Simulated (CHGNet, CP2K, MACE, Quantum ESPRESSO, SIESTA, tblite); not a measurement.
# Bulk modulus two ways: P3N5 (Imm2) (96 atoms), QE, PBE

The cell holds 96 atoms (36 P and 60 N). Recipe: P3N5, space group Imm2, structure from the Crystallography Open Database, 3 x 1 x 2 conventional cells; positions as listed. Then the atoms were relaxed with MACE MPA-0 medium in the fixed cell.

Calculated with Quantum ESPRESSO 7.5: PBE; plane waves, SSSP efficiency, 60/480 Ry; k-points Γ. The cell is scaled evenly by ±3 % in volume, with fractional positions held.

| volume (Å³/atom) | energy less the middle row's (meV/atom) | pressure (GPa) |
| --- | --- | --- |
| 8.9730 | 20.684 | 16.699 |
| 9.2506 | 0.000 | 6.745 |
| 9.5281 | -4.725 | -1.741 |

**Question.** Find the bulk modulus at the middle volume from the pressures and from the energies, and check the printed pressure against the slope of the energy (1 meV/Å³ = 0.16022 GPa).

**Working.**

The step is h = 0.2775 Å³. From pressures: B = −V dP/dV = 9.2506 × (16.699 − (-1.741)) / (2 × 0.2775) = 307 GPa.

From energies: B = V d²E/dV² = 9.2506 × (20.684 + (-4.725)) / 0.2775² = 1917 meV/Å³ = 307 GPa.

Slope: P = −dE/dV = −(-4.725 − (20.684)) / (2 × 0.2775) = 45.8 meV/Å³ = 7.33 GPa, against 6.75 GPa printed.

The two moduli agree within 0 %.

A central difference over ±3 % overstates P by about B(1 + B′)(0.03)²/6, some 0.23 GPa for B′ = 4. A stress printed at a finite cutoff holds the number of plane waves fixed and tends to come out low, which is the sign found here.

Limits: three points, a static cell at zero temperature, the cell shape held; the modulus is that at 6.7 GPa, not at zero pressure.

Measured cost of this study's runs, whether or not they are used above (P3N5, 96 atoms), on shared hosts:

| program | run | level | k-mesh | hardware | runs | wall time |
| --- | --- | --- | --- | --- | --- | --- |
| Quantum ESPRESSO's pw.x | SCF | PBE | 1×1×1 | 4 MPI ranks of Arm Neoverse V2 | 3 | 2.7 to 2.8 min each |

[Hosts, paths, dates, database ids (printed as entryN), source tags and the programs' standing remarks are cut or masked in the printed files.]
